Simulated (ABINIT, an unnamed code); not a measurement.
# BeS (F-43m): response to strain, field and displacements, part 3 of 3

Wanted: the second derivatives of the energy of BeS (F-43m) by strain, field and displacement.

ABINIT 10.8.3; DFT LDA, scalar-relativistic, plane waves, PseudoDojo norm-conserving pseudopotentials.

So far. Step 5 (Zone-centre response): The acoustic modes at Γ come out as far as 0.3 cm⁻¹ from zero, where they should vanish, a small numerical error; the Born charges miss their sum rule by 1.2e-4 e, which is good. Step 6 (Zone-centre analysis): The rule moves no optical mode by more than 0.1 cm⁻¹.

The database entry behind the starting cell differs from later determinations by our own check (0.1 to 0.3 % short, probably kX units), so it need not match the best structure at ambient conditions.

## (8) Finite strains in the unnamed code

Finite strains of the cell give the same constants by another road.

This step: DFT LDA, scalar-relativistic, plane waves, PseudoDojo norm-conserving pseudopotentials (unnamed code).

The input, input.yaml:

```yaml
crystal:
  lattice:
    - [-2.3979055556, 0.0, 2.3979055556]
    - [0.0, 2.3979055556, 2.3979055556]
    - [-2.3979055556, 2.3979055556, 0.0]
  atoms:
    - { symbol: Be, position: [0.0, 0.0, 0.0] }
    - { symbol: S, position: [0.25, 0.25, 0.25] }
kpoints:
  mp_grid: { grid: [8, 8, 8] }
hamiltonian:
  xc: lda
  pseudopotentials: { kind: nc, accuracy: standard }
scf:
  occupations: { method: fixed }
output:
  forces: true
  stress: true
  eigenvalues: true
basis:
  ecutwfc: 1034.033
elastic:
  mode: relaxed_ion
```

Launch:

```console
dft run input.yaml --threads 2 --pin off --max-ram 4096MiB --backend cpu --events-out ev --progress --plain --runs-dir out
```

Output:

```text
Warning: basis.ecutwfc = 1034.033 eV is below the records' recommended 1197.300995 eV, and the density's cutoff is lower with it unless basis.ecutrho_ratio is high enough to keep the records' density cutoff: compare with a run at a higher cutoff
Engine: dft, aarch64-unknown-linux-gnu
Pseudopotentials: kind: nc
Pseudopotential: Be, nc, valence charge 4, recommended cutoff 1197.300995 eV (normal), Be.nc.paw (PseudoDojo's, or run here from an input of PseudoDojo's; its table is named by hamiltonian.pseudopotentials.accuracy)
Pseudopotential: S, nc, valence charge 6, recommended cutoff 734.707429 eV (normal), S.nc.paw (PseudoDojo's, or run here from an input of PseudoDojo's; its table is named by hamiltonian.pseudopotentials.accuracy)
Functional definition: SPW92
  exchange = slater_x
  correlation = pw_c
Crystal: 2 atoms, lattice volume = 27.576 Å³
Basis set: ecut = 1034.033 eV, 2085 PW (Γ)
Bands: 9, of which v1, the nominal top of the filled ones, is band 5 counted from 1 (4 counted from 0)
Symmetry: 24 space group operations
Space group: F-43m (ITA 216), of the structure as read, at distance tolerance 3.0e-5 Å
k-points: 29 of 512 (time reversal used)
Non-local potential: Be, projectors of the file, l = 0: 2, l = 1: 2
Non-local potential: S, projectors of the file, l = 0: 2, l = 1: 2, l = 2: 2
Initial density: superposition of atomic densities (chi_scale 0.1, normalization cell, long waves kept (reshape's long-wave potential 0.00 eV rms))
Initial wavefunctions: pseudopotential atomic-orbital guess
Functional: x = slater, c = lda
SCF iter   1: F=—  HF=-679.793420 eV  |F-HF|=—  |Δ(HF+E_count)|=         —  Δρ=5.28e-2  dr2=7.50e-1  ethr=3.10e-3  ⟨swp⟩=5.0  Hψ=1886  notcnv=0  defer=45
preconditioner: auto → none  [insulator: Δε(μ)=3.112 eV  Ē_g=12.889 eV  n_scr=8 (ndim 8)  ℏωp=20.0 eV  f_vac=0.000  ε∞_Penn≈3.4]
SCF iter   2: F=—  HF=-679.526277 eV  |F-HF|=—  |Δ(HF+E_count)|=   2.67e-1  Δρ=2.06e-2  dr2=9.54e-2  ethr=3.10e-3  ⟨swp⟩=2.5  Hψ=582  notcnv=0  defer=52
SCF iter   3: F=—  HF=-679.494441 eV  |F-HF|=—  |Δ(HF+E_count)|=   3.18e-2  Δρ=2.90e-3  dr2=8.90e-4  ethr=9.54e-4  ⟨swp⟩=3.3  Hψ=455  notcnv=0  defer=52
SCF iter   4: F=—  HF=-679.494396 eV  |F-HF|=—  |Δ(HF+E_count)|=   4.52e-5  Δρ=8.55e-4  dr2=1.13e-4  ethr=8.90e-6  ⟨swp⟩=3.3  Hψ=458  notcnv=0  defer=53
SCF iter   5: F=—  HF=-679.494388 eV  |F-HF|=—  |Δ(HF+E_count)|=   7.81e-6  Δρ=4.10e-5  dr2=2.61e-7  ethr=1.13e-6  ⟨swp⟩=2.1  Hψ=368  notcnv=0  defer=52
SCF iter   6: F=—  HF=-679.494382 eV  |F-HF|=—  |Δ(HF+E_count)|=   6.71e-6  Δρ=7.04e-6  dr2=4.36e-9  ethr=2.61e-9  ⟨swp⟩=2.6  Hψ=377  notcnv=0  defer=21
SCF iter   7: F=—  HF=-679.494382 eV  |F-HF|=—  |Δ(HF+E_count)|=   1.71e-9  Δρ=4.56e-7  dr2=6.44e-11  ethr=4.36e-11  ⟨swp⟩=2.0  Hψ=359  notcnv=0  defer=21
SCF iter   8: F=—  HF=-679.494382 eV  |F-HF|=—  |Δ(HF+E_count)|=  2.07e-11  Δρ=6.24e-8  dr2=9.53e-13  ethr=6.44e-13 (applied; sched 1.00e-12)  ⟨swp⟩=2.1  Hψ=378  notcnv=0  defer=21
SCF iter   9: F=-679.494382 eV  HF=-679.494382 eV  |F-HF|=2.27e-13  |Δ(HF+E_count)|=  3.41e-13  Δρ=5.99e-9  dr2=1.21e-14  ethr=1.00e-12  ⟨swp⟩=7.3  Hψ=1777  notcnv=0
SCF 1 converged in 9 iterations: F = -679.494382 eV  dr2 = 1.21e-14
Crystal: 2 atoms, lattice volume = 27.465 Å³
Symmetry: 8 space group operations
k-points: 59 of 512 (time reversal used)
Initial density: handed on by an earlier stage of this run
Initial wavefunctions: those handed on with the density
iter 1 solved again at ethr=5.96e-7 eV; its pass at ethr=3.10e-3 eV (dr2=5.96e-5 eV) is discarded
SCF iter   1: F=—  HF=-679.494139 eV  |F-HF|=—  |Δ(HF+E_count)|=         —  Δρ=4.03e-4  dr2=5.68e-5  ethr=5.96e-7  ⟨swp⟩=2.0  Hψ=3844  notcnv=0  defer=113
preconditioner: auto → none  [insulator: Δε(μ)=2.787 eV  Ē_g=12.888 eV  n_scr=8 (ndim 8)  ℏωp=20.0 eV  f_vac=0.000  ε∞_Penn≈3.4]
SCF iter   2: F=—  HF=-679.494119 eV  |F-HF|=—  |Δ(HF+E_count)|=   2.07e-5  Δρ=1.46e-4  dr2=6.63e-6  ethr=5.68e-7  ⟨swp⟩=1.2  Hψ=560  notcnv=0  defer=87
SCF iter   3: F=—  HF=-679.494116 eV  |F-HF|=—  |Δ(HF+E_count)|=   2.32e-6  Δρ=3.07e-5  dr2=1.97e-7  ethr=6.63e-8  ⟨swp⟩=2.4  Hψ=767  notcnv=0  defer=65
SCF iter   4: F=—  HF=-679.494120 eV  |F-HF|=—  |Δ(HF+E_count)|=   3.81e-6  Δρ=1.08e-5  dr2=1.36e-8  ethr=1.97e-9  ⟨swp⟩=2.6  Hψ=765  notcnv=0  defer=19
SCF iter   5: F=—  HF=-679.494120 eV  |F-HF|=—  |Δ(HF+E_count)|=   2.94e-9  Δρ=5.08e-7  dr2=6.29e-11  ethr=1.36e-10  ⟨swp⟩=1.0  Hψ=535  notcnv=0  defer=19
SCF iter   6: F=—  HF=-679.494120 eV  |F-HF|=—  |Δ(HF+E_count)|=  1.88e-11  Δρ=1.35e-7  dr2=1.88e-12  ethr=6.29e-13 (applied; sched 1.00e-12)  ⟨swp⟩=2.5  Hψ=777  notcnv=0  defer=19
SCF iter   7: F=-679.494120 eV  HF=-679.494120 eV  |F-HF|=3.41e-13  |Δ(HF+E_count)|=  1.14e-13  Δρ=9.67e-9  dr2=1.54e-14  ethr=1.00e-12  ⟨swp⟩=5.0  Hψ=1819  notcnv=0
SCF 2 converged in 7 iterations: F = -679.494120 eV  dr2 = 1.54e-14
Crystal: 2 atoms, lattice volume = 27.686 Å³
iter 1 solved again at ethr=2.24e-11 eV; its pass at ethr=3.10e-3 eV (dr2=2.24e-9 eV) is discarded
SCF iter   1: F=—  HF=-679.494170 eV  |F-HF|=—  |Δ(HF+E_count)|=         —  Δρ=3.77e-6  dr2=1.98e-9  ethr=2.24e-11  ⟨swp⟩=3.0  Hψ=4090  notcnv=0  defer=65
preconditioner: auto → none  [insulator: Δε(μ)=2.821 eV  Ē_g=12.840 eV  n_scr=8 (ndim 8)  ℏωp=20.0 eV  f_vac=0.000  ε∞_Penn≈3.4]
SCF iter   2: F=—  HF=-679.494170 eV  |F-HF|=—  |Δ(HF+E_count)|=  2.86e-10  Δρ=1.79e-6  dr2=3.30e-10  ethr=1.98e-11  ⟨swp⟩=1.4  Hψ=613  notcnv=0  defer=65
SCF iter   3: F=—  HF=-679.494170 eV  |F-HF|=—  |Δ(HF+E_count)|=  1.96e-10  Δρ=3.35e-7  dr2=1.57e-11  ethr=3.30e-12  ⟨swp⟩=1.6  Hψ=674  notcnv=0  defer=65
SCF iter   4: F=—  HF=-679.494170 eV  |F-HF|=—  |Δ(HF+E_count)|=  2.27e-12  Δρ=8.67e-8  dr2=6.52e-13  ethr=1.57e-13 (applied; sched 1.00e-12)  ⟨swp⟩=2.5  Hψ=773  notcnv=0  defer=65
SCF iter   5: F=-679.494170 eV  HF=-679.494170 eV  |F-HF|=1.14e-13  |Δ(HF+E_count)|=  6.82e-13  Δρ=3.57e-9  dr2=1.77e-15  ethr=1.00e-12  ⟨swp⟩=4.9  Hψ=1691  notcnv=0
SCF 3 converged in 5 iterations: F = -679.494170 eV  dr2 = 1.77e-15
Crystal: 2 atoms, lattice volume = 27.631 Å³
SCF iter   1: F=—  HF=-679.494334 eV  |F-HF|=—  |Δ(HF+E_count)|=         —  Δρ=1.30e-6  dr2=1.65e-11  ethr=1.00e-12  ⟨swp⟩=6.8  Hψ=4046  notcnv=0  defer=83
preconditioner: auto → none  [insulator: Δε(μ)=2.826 eV  Ē_g=12.853 eV  n_scr=8 (ndim 8)  ℏωp=20.0 eV  f_vac=0.000  ε∞_Penn≈3.4]
SCF iter   2: F=—  HF=-679.494334 eV  |F-HF|=—  |Δ(HF+E_count)|=  5.76e-11  Δρ=6.51e-7  dr2=4.11e-12  ethr=1.65e-13 (applied; sched 1.00e-12)  ⟨swp⟩=1.0  Hψ=1003  notcnv=0  defer=83
[...]
SCF 8 converged in 7 iterations: F = -679.494253 eV  dr2 = 1.56e-14
relax step   3: F+E_penalty+E_count = -679.49425273 eV  Δ(F+E_penalty+E_count) = -9.185e-6 eV  max|allowed force component| = 2.396e-7 eV/Å  Δτ_max = 0.0007 Å  (7 SCF iters, accepted)
[...]
relax step   1: F+E_penalty+E_count = -679.49434050 eV  Δ(F+E_penalty+E_count) = +0.000e0 eV  max|allowed force component| = 1.049e-2 eV/Å  Δτ_max = 0.0000 Å  (8 SCF iters, accepted)
[...]
relax step   2: F+E_penalty+E_count = -679.49434654 eV  Δ(F+E_penalty+E_count) = -6.038e-6 eV  max|allowed force component| = 3.360e-7 eV/Å  Δτ_max = 0.0006 Å  (6 SCF iters, accepted)
[...]
relax step   1: F+E_penalty+E_count = -679.49434050 eV  Δ(F+E_penalty+E_count) = +0.000e0 eV  max|allowed force component| = 1.049e-2 eV/Å  Δτ_max = 0.0000 Å  (8 SCF iters, accepted)
[...]
relax step   2: F+E_penalty+E_count = -679.49434654 eV  Δ(F+E_penalty+E_count) = -6.038e-6 eV  max|allowed force component| = 1.764e-10 eV/Å  Δτ_max = 0.0006 Å  (6 SCF iters, accepted)
[...]
relax step   1: F+E_penalty+E_count = -679.49422858 eV  Δ(F+E_penalty+E_count) = +0.000e0 eV  max|allowed force component| = 2.099e-2 eV/Å  Δτ_max = 0.0000 Å  (8 SCF iters, accepted)
iter 1 solved again at ethr=5.93e-8 eV; its pass at ethr=3.10e-3 eV (dr2=5.93e-6 eV) is discarded
SCF iter   1: F=—  HF=-679.494255 eV  |F-HF|=—  |Δ(HF+E_count)|=         —  Δρ=2.06e-4  dr2=6.68e-6  ethr=5.93e-8  ⟨swp⟩=2.2  Hψ=5999  notcnv=0  defer=188
preconditioner: auto → none  [insulator: Δε(μ)=2.812 eV  Ē_g=12.864 eV  n_scr=8 (ndim 8)  ℏωp=20.0 eV  f_vac=0.000  ε∞_Penn≈3.4]
SCF iter   2: F=—  HF=-679.494253 eV  |F-HF|=—  |Δ(HF+E_count)|=   1.91e-6  Δρ=9.35e-5  dr2=7.44e-7  ethr=5.93e-8  ⟨swp⟩=2.2  Hψ=1186  notcnv=0  defer=33
SCF iter   3: F=—  HF=-679.494253 eV  |F-HF|=—  |Δ(HF+E_count)|=   6.79e-7  Δρ=2.22e-5  dr2=3.28e-8  ethr=7.44e-9  ⟨swp⟩=1.0  Hψ=859  notcnv=0  defer=18
SCF iter   4: F=—  HF=-679.494253 eV  |F-HF|=—  |Δ(HF+E_count)|=   3.36e-9  Δρ=2.83e-6  dr2=4.87e-10  ethr=3.28e-10  ⟨swp⟩=2.2  Hψ=1155  notcnv=0  defer=18
SCF iter   5: F=—  HF=-679.494253 eV  |F-HF|=—  |Δ(HF+E_count)|=  1.97e-11  Δρ=1.93e-7  dr2=4.01e-12  ethr=4.87e-12  ⟨swp⟩=2.2  Hψ=1306  notcnv=0  defer=18
SCF iter   6: F=—  HF=-679.494253 eV  |F-HF|=—  |Δ(HF+E_count)|=  4.55e-13  Δρ=2.92e-8  dr2=1.92e-13  ethr=4.01e-14 (applied; sched 1.00e-12)  ⟨swp⟩=2.2  Hψ=1248  notcnv=0  defer=18
SCF iter   7: F=-679.494253 eV  HF=-679.494253 eV  |F-HF|=2.27e-13  |Δ(HF+E_count)|=  1.14e-13  Δρ=8.50e-9  dr2=2.39e-14  ethr=1.00e-12  ⟨swp⟩=5.0  Hψ=2761  notcnv=0
SCF 17 converged in 7 iterations: F = -679.494253 eV  dr2 = 2.39e-14
relax step   2: F+E_penalty+E_count = -679.49425273 eV  Δ(F+E_penalty+E_count) = -2.416e-5 eV  max|allowed force component| = 8.869e-7 eV/Å  Δτ_max = 0.0012 Å  (7 SCF iters, accepted)
iter 1 solved again at ethr=1.00e-12 eV; its pass at ethr=3.10e-3 eV (dr2=2.38e-14 eV) is discarded
SCF iter   1: F=—  HF=-679.494253 eV  |F-HF|=—  |Δ(HF+E_count)|=         —  Δρ=8.50e-9  dr2=2.38e-14  ethr=1.00e-12  ⟨swp⟩=2.4  Hψ=5747  notcnv=0  defer=12
SCF iter   2: F=-679.494253 eV  HF=-679.494253 eV  |F-HF|=1.14e-13  |Δ(HF+E_count)|=  3.41e-13  Δρ=1.73e-9  dr2=2.89e-16  ethr=1.00e-12  ⟨swp⟩=4.8  Hψ=2766  notcnv=0
SCF 18 converged in 2 iterations: F = -679.494253 eV  dr2 = 2.89e-16
SCF converged after 9 iterations
Free energy (F): -679.494382 eV
Harris-Foulkes:  -679.494382 eV  (|F-HF|=2.27e-13)
Internal energy: -679.494382 eV  (E = F + TS)
E sigma→0 (E₀):  -679.494382 eV
Fermi energy:    5.756214 eV
--- Per-component energies (eV) ---
  E_band       = -179.269545
  E_kinetic    = 341.130066
  E_local      = -371.811567  (includes V_loc(G=0)·N_el)
  E_nonlocal   = -183.646499
  E_hartree    = 101.093276
  E_xc         = -150.548466
  E_vxc        = -167.128097  (∫ρ·V_xc dr)
  E_ewald      = -415.711191
  E_smearing   = -0.000000  (= −TS)
  E_closure    = -0.000000  (closes the sum)
  Σ components = -679.494382   (vs F -679.494382, Δ=0.00e0)
--- Forces (eV/Å), atoms counted from 1 ---
  atom   1  Be    -0.00000000    -0.00000000     0.00000000
  atom   2  S     -0.00000000    -0.00000000     0.00000000
  max |Σ_I F_I| component: 1.25e-16 eV/Å
--- Stress (GPa, compression-positive) ---
        0.016556       0.000000       0.000000
       -0.000000       0.016556       0.000000
        0.000000       0.000000       0.016556
  P = ⅓ Tr σ = 0.0166 GPa (0.166 kbar)
--- Band table (eV; the first three rows and the last of 29) ---
  k-point 0: bands = ["-91.5254", "-8.1382", "5.7562", "5.7562", "5.7562", "11.2677", "11.2677", "11.2677", "11.7027"]
  k-point 1: bands = ["-91.5253", "-7.9521", "4.4976", "5.5423", "5.5423", "11.2576", "11.6403", "11.6403", "12.9875"]
  k-point 2: bands = ["-91.5250", "-7.4367", "2.3057", "5.1213", "5.1213", "11.2532", "12.1973", "12.1973", "15.0873"]
  k-point 28: bands = ["-91.5254", "-5.7794", "1.3887", "1.6482", "2.1855", "12.0845", "13.6313", "14.1361", "14.7216"]
--- Elastic constants: 2 strain directions × 4 members + reference (group order 24) ---
  dense FFT box of the reference and of every strained cell: 36×36×36
  strains applied: 11, 23; error gains: componentwise 1.00 (the most a stress slope's error grows in a printed constant), spectral 1.73 (1 for all six strains in a standard setting)
  C = ∂σ_k/∂η_j (tension-positive GPa; Voigt order 11 22 33 23 13 12):
       168.511     69.069     69.069     -0.000      0.000      0.000
        69.069    168.511     69.069     -0.000     -0.000      0.000
        69.069     69.069    168.511     -0.000      0.000      0.000
         0.000     -0.000     -0.000     87.064      0.000      0.000
         0.000      0.000     -0.000     -0.000     87.064     -0.000
        -0.000      0.000     -0.000     -0.000     -0.000     87.064
  reference stress σ⁰ (GPa):     -0.017     -0.017     -0.017     -0.000     -0.000     -0.000
  C* (energy form; C + prestress term) asymmetry max|C*_kj − C*_jk| = 2.842e-14 GPa — a small one proves nothing (zero by symmetry where the batch's group is 432, −43m or m−3m); a large one is finite-difference/SCF noise where every solve meets its electron count
  moduli (Voigt/Reuss/Hill, GPa): K = 102.22/102.22/102.22   G = 72.13/66.95/69.54   E = 170.05   ν = 0.223
  mechanically stable: yes (min eigenvalue of sym C = 87.06 GPa)
  strain η (Voigt 11):  stress-route row diagonal C_11 = 168.51 GPa, energy-path curvature d²(F+E_count+ΔE)/dδ²/Ω₀ = 168.56 GPa
    cells at ±δ against ±2δ: C11 168.53 and 168.57 GPa, apart by 0.02 % of the column's largest entry
         δ    σ_11 (GPa)             F (eV)   n_scf  n_hpsi   n_pw
    -4.000e-3      -0.6936        -679.4941200       7    9572   2108   relax 0 steps, max|allowed force component| 2.78e-17 eV/Å
    -2.000e-3      -0.3542        -679.4943040       3    7708   2120   relax 0 steps, max|allowed force component| 1.39e-17 eV/Å
     2.000e-3       0.3199        -679.4943338       3    7625   2120   relax 0 steps, max|allowed force component| 2.08e-17 eV/Å
     4.000e-3       0.6549        -679.4941704       5    8348   2124   relax 0 steps, max|allowed force component| 6.42e-17 eV/Å
  strain η (Voigt 23):  stress-route row diagonal C_44 = 87.06 GPa, energy-path curvature d²(F+E_count+ΔE)/dδ²/Ω₀ = 86.97 GPa
    cells at ±δ against ±2δ: C44 87.05 and 86.99 GPa, apart by 0.07 % of the column's largest entry
         δ    σ_23 (GPa)             F (eV)   n_scf  n_hpsi   n_pw
    -4.000e-3      -0.3480        -679.4942527       2    9326   2120   relax 3 steps, max|allowed force component| 2.40e-7 eV/Å
    -2.000e-3      -0.1741        -679.4943465       2    9326   2120   relax 2 steps, max|allowed force component| 3.36e-7 eV/Å
     2.000e-3       0.1741        -679.4943465       2    9336   2120   relax 2 steps, max|allowed force component| 1.76e-10 eV/Å
     4.000e-3       0.3480        -679.4942527       2    9319   2120   relax 2 steps, max|allowed force component| 8.87e-7 eV/Å
```

It took 80 s on 2 threads of Arm Neoverse N1, shared host; peak memory 0.37 GiB.

Numbers from this step:

- pressure: 0.01656 GPa

The Voigt bulk modulus by finite strains is 102.2 GPa.

## (9) Side by side

The two runs side by side. Further quantities:

```csv
quantity,ABINIT,unnamed code
C11 (GPa),172.2,168.5
C12 (GPa),69.7,69.07
C13 (GPa),69.7,69.07
C22 (GPa),172.2,168.5
C23 (GPa),69.7,69.07
C33 (GPa),172.2,168.5
C44 (GPa),87.66,87.06
C55 (GPa),87.66,87.06
C66 (GPa),87.66,87.06
```

## (10) What came out

```
space group after relaxation                                           : F-43m
volume per atom                                                        : 13.8 Å³
highest optical zone-centre mode (no LO-TO term)                       : 593.6 cm⁻¹
highest mode moved by the LO-TO term                                   : 680.5 cm⁻¹
mean high-frequency dielectric constant                                : 5.44
largest Born charge in size (third of the trace)                       : 1.54 e
mean static dielectric constant                                        : 7.14
C11, C33, C44, C12 (relaxed ions)                                      : 172.2, 172.2, 87.66, 69.7 GPa
imaginary optical modes at the zone centre (no q mesh in this session) : none
```

**Reading.** BeS (F-43m) has a bulk modulus of 103.8 GPa (Voigt mean, relaxed ions). Its largest piezoelectric constant is 0.15 C/m² in size. At the LDA level the optical modes of BeS (F-43m) at the zone centre (no LO-TO term) lie at 594 cm⁻¹. Along the directions run, the highest mode that the macroscopic field moves lies at 680 cm⁻¹. Lattice motion raises the mean dielectric constant from 5.436 to 7.144. Letting the ions relax under strain lowers the stiffness by up to 18 GPa. Strain response and finite strains agree within 2.1 % of the largest constant. The Born charge of Be is 1.540 e against a formal charge of +2: moving the atom carries less polarisation than a rigid ion would, as is usual in tetrahedral, largely covalent crystals. The Lyddane-Sachs-Teller relation holds: (ωLO/ωTO)² is 1.31 and ε₀/ε∞ is 1.31. These are harmonic frequencies at zero temperature: anharmonic shifts and linewidths and thermal expansion are left out. The unnamed code warns that the cutoff lies 14 % under the one recommended for these files.

[Host names and launcher messages were left out of these logs when they were recorded.]

[Logs are printed without paths, hosts, clocks, repeated set-up lines and the standing remarks that a program may print on its own settings, such as how far it seeks lower states.]

[Hosts, paths, dates, database ids (printed as entryN), source tags and the programs' standing remarks are cut or masked in the printed files.]
